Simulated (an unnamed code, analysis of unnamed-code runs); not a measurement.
# Charge state +3 of Si_i (8-fold void) in SiO2 (P3_221), part 2 of 2

How does the lattice of SiO2 (P3_221) respond to Si_i (8-fold void) at charge +3, and which states lie at the filling edge? The model is a cell of 72 host atoms with 1 Si put in.

unnamed code; plane-wave PAW DFT, PBE; relaxation and single points of a defect supercell at fixed charge in a uniform background.

So far. Step 2 (Relaxing the atoms, PBE): Among the atoms that came to bonding distance: O7–Si73 1.76 Å (from 2.35); O15–Si73 1.80 Å (from 2.35); O59–Si73 1.71 Å (from 2.35).

## (3) Single point

Level of this step: plane-wave PAW DFT, PBE; single point of a charged defect supercell on the structure relaxed with PBE; PAW set soft_1 (unnamed code).

This run also reports how far each state near the gap is spread, and the spin density at the nuclei.

The input, qp3_M1.point/input.yaml:

```yaml
crystal:
  checkpoint: "../qp3_M1.relax_smeared.run"
  host: checkpoint
total_charge: 3
basis:
  ecutwfc: 420
  xc_grid: 2
hamiltonian:
  xc: pbe
  pseudopotentials: { kind: paw, paw: { folder: soft_1 } }
kpoints:
  mp_grid: { grid: [1, 1, 1] }
magnetization:
  spin_polarized: true
  initial_magnetization: 1
  spin_locking: { lock_magnetization: hard }
scf:
  occupations: { method: fermi_dirac, width: 0.01 }
  max_iter: 80
output:
  forces: true
  eigenvalues: true
  charged_corrections:
    epsilon: [2.49, 2.49, 2.52]
    static_epsilon: [4.63, 4.63, 4.85]
    defect_position: [1.0, 0.173757, 0.416667]
  eigenstates: { localisation: true }
  populations: true
  efg: {}
  band_densities: [{ bands: [v1, v1] }, { bands: [c1, c1] }]
  write_density: true
  write_potential: true
  volumetric_format: npy
  elf: true
checkpoint:
  read: "../qp3_M1.relax_smeared.run"
  write: "../qp3_M1.point.run"
  compress: false
  write_wavefunctions: false
  write_every: 100000
```

Command:

```bash
$ dft run input.yaml --threads 4 --pin off --max-ram 11304MiB --backend cpu --events-out ev --progress --plain --runs-dir out
```

Numbers of over 12 decimals in the logs are rounded to 6 here.

The log of the run:

```text
[...]
crystal.checkpoint: the structure is that of <dir>, a `relax` run, at its step 15: its result, under pbe at a charge of 3 e; 73 atoms read, 0 with a starting moment; crystal.structure_sha256 for this input is
[...]
Crystal: 73 atoms, lattice volume = 962.197 Å³
Basis set: ecut = 420 eV, 18793 PW (Γ), exchange–correlation on 144×144×150 points (8 copies of the dense FFT grid, shifted against one another)
Bands: 266, of which v1, the nominal top of the filled ones, is band 193 counted from 1 (192 counted from 0)
Symmetry: 1 space group operations
[...]
k-points: 1
[...]
Starting moments: Σ|m| = 1 μB on 73 of 73 sites; this step starts from the density that it was given
[...]
SCF iter   1: F=—  HF=-43223.742328 eV  |F-HF|=—  |Δ(HF+E_count)|=         —  Δρ=1.14e-6 (↑1.12e-6 ↓1.14e-6)  dr2=4.49e-8  dr2_m=3.07e-10  M=1.000 μB ∫|m|=1.053 μB  β_m=0.30  ethr=3.68e-11  ⟨swp⟩=3.5  Hψ=1265  notcnv=0
[...]
SCF iter   2: F=-43223.742328 eV  HF=-43223.742328 eV  |F-HF|=2.21e-8  |Δ(HF+E_count)|=   1.10e-8  Δρ=7.35e-7 (↑7.34e-7 ↓7.35e-7)  dr2=2.25e-8  dr2_m=1.65e-10  M=1.000 μB ∫|m|=1.053 μB  ethr=1.17e-11  ⟨swp⟩=8.0  Hψ=2969  notcnv=0
SCF 1 converged in 2 iterations: F = -43223.742328 eV  dr2 = 2.25e-8
[...]
SCF converged after 2 iterations
Magnetization: 1.0000 μB (193.0000 up, 192.0000 down)
Absolute magnetization: 1.0531 μB (∫|ρ↑−ρ↓|, with the PAW one-centre terms)
[...]
Per-site moments (μB) at R_I (Å): [(0.000102707, 0.660545), (-8.323989387532594e-7, 0.669263), (0.000672843, 0.655248), [... 70 left out ...]
Free energy (F): -43223.742328 eV
[...]
Internal energy: -43223.742328 eV  (E = F + TS)
E sigma→0 (E₀):  -43223.742328 eV
Fermi energy:    4.042366 (↑ 5.317777, ↓ 3.569886) eV
[...]
--- Forces (eV/Å), atoms counted from 1 ---
  atom   1  Si    -0.00041543     0.00305829     0.00171042
  atom   2  Si    -0.00128723     0.00090245    -0.00121391
  [... 1 atom left out ...]
  atom   4  O     -0.00064448     0.00210310    -0.00169401
  [... 2 atoms left out ...]
  atom   7  O      0.00234709    -0.00413706     0.00131309
  [... 3 atoms left out ...]
  atom  11  Si    -0.00215577    -0.00169414     0.00370641
  [... 3 atoms left out ...]
  atom  15  O      0.00295644    -0.00274821    -0.00082606
  [... 23 atoms left out ...]
  atom  39  Si    -0.00390409     0.00243266     0.00428007
  [... 3 atoms left out ...]
  atom  43  O      0.00094806    -0.00230196    -0.00023996
  [... 1 atom left out ...]
  atom  45  O     -0.00020093    -0.00323123    -0.00109257
  [... 7 atoms left out ...]
  atom  53  O      0.00162259    -0.00157202     0.00158500
  [... 5 atoms left out ...]
  atom  59  O      0.00924529     0.00302746     0.00591303
  [... 13 atoms left out ...]
  atom  73  Si    -0.00256823     0.00548667     0.00147893
  max |Σ_I F_I| component: 2.36e-5 eV/Å
--- PAW observables at the nuclei: V_zz in 10²¹ V/m², potentials from the cell's mean, atoms counted from 1 ---
  [... 6 lines on atoms farther from the defect left out ...]
  atom   4  O  V_zz =    +9.247554   η = 0.2138   by run symmetry: allowed
            electrostatic potential = -618.631485 V   contact ρ = 2157.861259 e/Å³   contact ρ_s (e/Å³): all electrons +0.308806, valence +0.361419
  [... 4 lines on atoms farther from the defect left out ...]
  atom   7  O  V_zz =   -10.802256   η = 0.1425   by run symmetry: allowed
[...]
atom  11  Si V_zz =    -6.770219   η = 0.6998   by run symmetry: allowed
[...]
atom  15  O  V_zz =    -9.555839   η = 0.1244   by run symmetry: allowed
[...]
atom  39  Si V_zz =    +7.082005   η = 0.4562   by run symmetry: allowed
[...]
atom  43  O  V_zz =   +10.229144   η = 0.1709   by run symmetry: allowed
[...]
atom  45  O  V_zz =    +8.782175   η = 0.3985   by run symmetry: allowed
[...]
atom  53  O  V_zz =    +9.319598   η = 0.1071   by run symmetry: allowed
[...]
atom  59  O  V_zz =   -10.072726   η = 0.2176   by run symmetry: allowed
[...]
atom  73  Si V_zz =    +3.578320   η = 0.1806   by run symmetry: allowed
[...]
F Makov-Payne    = n/a  (the rows are of the electrons' constant alone; dft place-levels tells what screens the charge)
[...]
--- Band table (eV) ---
[...]
--- Löwdin populations: 73 sites ---
  site symbol       q [e]    m [muB]
     0     Si      2.2610    -0.0030
     1     Si      2.2479     0.0000
  [... 1 atom left out ...]
     3      O      6.7311     0.0370
  [... 2 atoms left out ...]
     6      O      6.6566     0.0470
  [... 3 atoms left out ...]
    10     Si      2.2555     0.0040
  [... 3 atoms left out ...]
    14      O      6.6543     0.0622
  [... 23 atoms left out ...]
    38     Si      2.2688    -0.0015
  [... 3 atoms left out ...]
    42      O      6.7208     0.0063
  [... 1 atom left out ...]
    44      O      6.7066     0.0708
  [... 7 atoms left out ...]
    52      O      6.7326     0.0148
  [... 5 atoms left out ...]
    58      O      6.6519     0.0546
  [... 13 atoms left out ...]
    72     Si      2.6511     0.6451
  spilling = 0.013555 (of n_electrons = 385.000000)
--- Band densities, each state counted as filled ---
  window                                       electrons  max residual (eV)  cut levels
  bands: [v1, v1]                    1.000000 + 1.000000             3.2e-5           0
  bands: [c1, c1]                    1.000000 + 1.000000             3.5e-5           0
```

Run time: 17 s. Hardware: 4 threads of Arm Neoverse V1, shared host; peak memory 1.6 GiB.

States next to the filling edge at the first k-point, on the run's own zero (eigenstates.tsv). The participation number counts the atoms that a state is spread over, of 73; bands count from 0.

```csv
spin,band,energy (eV),occupation,participation,largest share on,share
down,186,2.189,1.00,23.4,O31,0.10
down,187,2.232,1.00,31.6,O62,0.05
down,188,2.316,1.00,20.7,O70,0.11
down,189,2.336,1.00,23.0,O62,0.10
down,190,2.360,1.00,25.2,O8,0.09
down,191,2.408,1.00,16.1,O32,0.11
down,192,4.732,0.00,4.1,Si73,0.46
down,193,7.513,0.00,15.1,Si73,0.20
down,194,8.299,0.00,7.3,Si73,0.32
down,195,8.424,0.00,15.2,Si73,0.21
down,196,8.707,0.00,21.8,Si11,0.11
up,187,2.231,1.00,31.5,O62,0.05
up,188,2.315,1.00,20.7,O70,0.11
up,189,2.335,1.00,22.8,O62,0.10
up,190,2.359,1.00,25.2,O8,0.08
up,191,2.407,1.00,16.0,O32,0.11
up,192,3.353,1.00,4.1,Si73,0.46
up,193,7.283,0.00,12.3,Si73,0.23
up,194,7.745,0.00,5.4,Si73,0.40
up,195,8.257,0.00,14.6,Si73,0.21
up,196,8.581,0.00,24.0,Si73,0.12
up,197,9.296,0.00,11.9,Si11,0.17
```

Under PBE at the zone centre alone, the highest filled state is spin up, spread over 4 of 73 atoms, and the lowest empty one, 1.38 eV above it, is spin down, spread over 4 of 73 atoms.

Löwdin populations of the atoms near the centre, and their excess over far atoms of the same element, which can also hold differences between inequivalent host sites (the log counts sites from 0):

```csv
atom,distance from the centre (Å),electrons,excess
Si73,0.73,2.651,0.402
O15,1.94,6.654,-0.087
O59,2.11,6.652,-0.089
O7,2.19,6.657,-0.085
O4,2.26,6.731,-0.010
O45,2.35,6.707,-0.035
O53,2.37,6.733,-0.009
Si39,2.61,2.269,0.019
```

The largest moments in the atoms' spheres: Si73 0.15, O45 0.06, O15 0.06, O59 0.05, O7 0.05, O4 0.04 μB.

Isotropic hyperfine couplings from the contact spin densities (Fermi contact term with core polarisation, no dipolar part), the largest:

```csv
atom,isotope,distance from the centre (Å),contact spin density (e/Å³),A (MHz)
Si73,29Si,0.73,15.0,-1981.1
O59,17O,2.11,0.975,-87.6
O7,17O,2.19,0.778,-69.9
O15,17O,1.94,0.556,-50.0
O45,17O,2.35,0.368,-33.1
O4,17O,2.26,0.309,-27.7
Si65,29Si,3.75,0.155,-20.4
O53,17O,2.37,0.137,-12.3
Si3,29Si,3.80,0.0492,-6.5
Si39,29Si,2.61,-0.0489,6.4
```

Spin density in the ab plane at fractional z = 0.417, through the centre, with atoms of O and Si within 0.45 Å of it.

Ten even steps from '0' (0.00 e/Å³) to '9' (0.28 e/Å³), each cell a mean:
```
0000000000000000000000034100
0000000000000000000000011000
0000000000000000000000100000
0000000000000000000000000000
0000000000000000000000000000
0000000000000000000000000000
0000000000000000000000000000
0000000000000000000000000000
0000000000000000000000000000
0000000000000000000000000000
0000000000000000000000000000
0000000000000000000000000000
0000000000000000000000000000
0000000000000000000000000000
0000000000000000000000000000
0000000000000000000000000000
0000000000000000000000000000
1221000000000000000000000000
5642000000000000000000000013
9731000000000000000000000148
5200221000000000000000001378
1001211000000000000000001342
0000000000000000000000000000
0000000000000000000000001000
```
Columns run along a (10.0 Å), rows up along b (10.0 Å). Atoms in or near the plane, at fractional coordinates: O at (0.30, 0.42), O at (0.18, 0.11), O at (0.28, 0.92), O at (0.22, 0.63), O at (0.78, 0.41), O at (0.70, 0.12), O at (0.83, 0.94), O at (0.71, 0.64), Si at (0.00, 0.10).

ELF of down spins in the ab plane at fractional z = 0.417, through the centre, with atoms of O and Si within 0.45 Å of it. It is the smooth field of the valence electrons, not physical close to the nuclei.

Ten even steps from '_' (0.00) to '@' (0.84), each cell a mean:
```
__....::..::##@@@@@@@@##::______..::--::--%%@@##%%@@%%--
________::**@@%%**@@@@++..____________::**@@%%**%%%%==__
________--%%@@##%%@@**..______________::**%%@@@@%%==..__
______..==##@@@@%%**::________________..==####**--..____
________--++**++--::____________________..::::::..______
________....::--==--..________________..--++++==..______
________..==##@@%%**::______________--**%%@@@@**::______
______::**@@@@@@@@**::____________--##@@%%@@@@**..______
____::**@@%%++%%%%++..__________::##@@##**%%%%==..______
____==%%@@%%%%@@**::____________++@@@@%%%%%%++..________
__..++%%@@@@%%++::--====::____..++%%@@@@##==::----::..__
____--++****----**%%@@%%++..____::==++==--==##%%##**::__
______..::::==%%@@@@@@@@++________....--**@@@@@@@@##::__
________..--%%@@**##@@%%--__________::**@@##**@@@@++..__
________..++%%%%%%@@%%==__________..==%%@@##%%@@**::____
________..++%%@@@@%%++..__________..==%%@@@@@@**::______
________..--++++++--..____________..==**##**==..________
________....::----..________________..::::----..________
..::::::::==####++::________________::++##%%##--________
::::--++##%%@@@@**..______________--##@@@@@@%%--____....
----**%%%%**%%%%==______________--##@@####@@##::__..::::
==++@@@@####@@**::____________..**@@@@##%%%%==....------
::**@@@@@@@@##::::--==--..____::##@@@@@@%%++::--++####==
::==**####++::==##%%%%**::____::++##%%##==--**%%%%@@@@++
```
Columns run along a (10.0 Å), rows up along b (10.0 Å). Atoms in or near the plane, at fractional coordinates: O at (0.30, 0.42), O at (0.18, 0.11), O at (0.28, 0.92), O at (0.22, 0.63), O at (0.78, 0.41), O at (0.70, 0.12), O at (0.83, 0.94), O at (0.71, 0.64), Si at (0.00, 0.10).

Electrostatic potential energy in the ab plane at fractional z = 0.417, through the centre, with atoms of O and Si within 0.45 Å of it. With pseudopotentials it is smooth inside the atoms' cores, unlike the true potential.

Ten even steps from '_' (-35 eV) to '@' (10 eV), each cell a mean:
```
%%%%@@%%%%##**==::::##@@@@@@@@@@@@@@%%######::____==####
@@@@@@%%%%##++____::%%@@@@@@@@@@@@%%%%%%##++____..##%%@@
@@@@@@@@%%%%--__..**@@@@@@@@@@@@@@@@%%%%%%++..--**%%@@@@
@@@@@@@@@@%%**++**%%%%@@@@@@@@@@@@@@@@%%%%######%%%%@@@@
@@@@@@@@@@%%%%######%%@@@@@@@@@@@@@@@@%%%%######%%@@@@@@
@@@@@@@@@@%%##**##%%@@@@@@@@@@@@@@@@@@%%##**####%%@@@@@@
@@@@@@@@%%%%****##%%@@@@@@@@@@@@@@@@@@%%**++##%%@@@@@@@@
@@@@@@@@%%++....**@@@@@@@@@@@@@@@@@@%%==__..**@@@@@@@@@@
@@@@@@@@**____..##@@@@@@@@@@@@@@@@@@++____..%%@@@@@@@@@@
@@@@@@@@==__..++%%%%@@@@@@@@@@@@@@@@==..::**%%%%@@@@@@@@
@@@@@@@@##++**####%%%%@@@@@@@@@@@@@@##**######%%@@@@@@@@
@@@@@@@@%%##********##@@@@@@@@@@@@@@%%##****##%%@@@@@@@@
@@@@@@@@%%##**++::..==@@@@@@@@@@@@@@%%##**==::--%%@@@@@@
@@@@@@@@%%####::____==@@@@@@@@@@@@@@%%##==____::%%@@@@@@
@@@@@@@@%%%%**..__--%%@@@@@@@@@@@@@@@@##::__..**@@@@@@@@
@@@@@@@@@@%%%%****##%%%%@@@@@@@@@@@@@@%%++==**%%@@@@@@@@
@@@@@@@@@@%%%%##**##%%%%@@@@@@@@@@@@@@%%##**##%%%%@@@@@@
@@%%%%%%%%%%##****##%%@@@@@@@@@@@@@@%%##**++**%%@@@@@@@@
##****######****##%%%%@@@@@@@@@@@@@@%%##****##%%@@@@@@%%
::..--****--::**%%%%@@@@@@@@@@@@@@@@##==::==%%@@@@%%%%++
::....==..____++%%%%@@@@@@@@@@@@@@%%==____--%%@@%%##++..
==..--::____::##%%%%@@@@@@@@@@@@@@##..__..**%%%%%%**..::
__--**==::==####%%%%@@@@@@@@@@@@@@%%====**####%%##++..__
++##%%%%%%########%%@@@@@@@@@@@@@@@@%%########++--======
```
Columns run along a (10.0 Å; values clipped at the 3rd and 97th percentile), rows up along b (10.0 Å). Atoms in or near the plane, at fractional coordinates: O at (0.30, 0.42), O at (0.18, 0.11), O at (0.28, 0.92), O at (0.22, 0.63), O at (0.78, 0.41), O at (0.70, 0.12), O at (0.83, 0.94), O at (0.71, 0.64), Si at (0.00, 0.10).

## (4) Outcome

* charge: +3
* total moment: 1.00 μB, locked in the input
* energy gained in the first finished relaxation of this state as set up: 5.33 eV, from the start as set up
* largest displacement from the places given at the start: 0.72 Å
* neighbours of Si73: O 1.71, O 1.76, O 1.80, O 2.52, Si 2.53, Si 2.70 Å
* highest filled state at the first k-point: spin up, spread over 4 of 73 atoms
* lowest empty state at the first k-point: 1.38 eV above it, spin down, spread over 4 of 73 atoms
* largest contact hyperfine coupling: -1981 MHz (29Si, Si73)

In words: At charge +3 the cell relaxes by 5.33 eV from its start (a figure that depends in part on that start) in its first finished relaxation; after the last one (PBE) atoms stand up to 0.72 Å from the places given at the start; at the first k-point the highest filled state is spread over 4 of 73 atoms and the lowest empty one lies 1.38 eV above it. The energy fell by 5.329 eV from the randomly displaced start; against the sites as typed, Si73 ends farthest off, by 0.72 Å, once the mean shift is taken out. Si73 ends 0.73 Å from where it was put, so the defect's name tells the start alone. Keep in mind: sampling at the zone centre alone can move energies of charged and open-shell states by tenths of an eV or more in cells of this size; PBE makes the gap too small and tends to spread out bound carriers.

[Logs are printed without paths, hosts, clocks, repeated set-up lines and the standing remarks that a program may print on its own settings, such as how far it seeks lower states.]

[Hosts, paths, dates, database ids (printed as entryN), source tags and the programs' standing remarks are cut or masked in the printed files.]

[A defect's name tells the site on which it was built; relaxed atoms can leave that site.]

[For some hosts the program warned that the k-mesh of the response run may be too coarse for force constants and the static dielectric constant; such warnings are not shown here.]
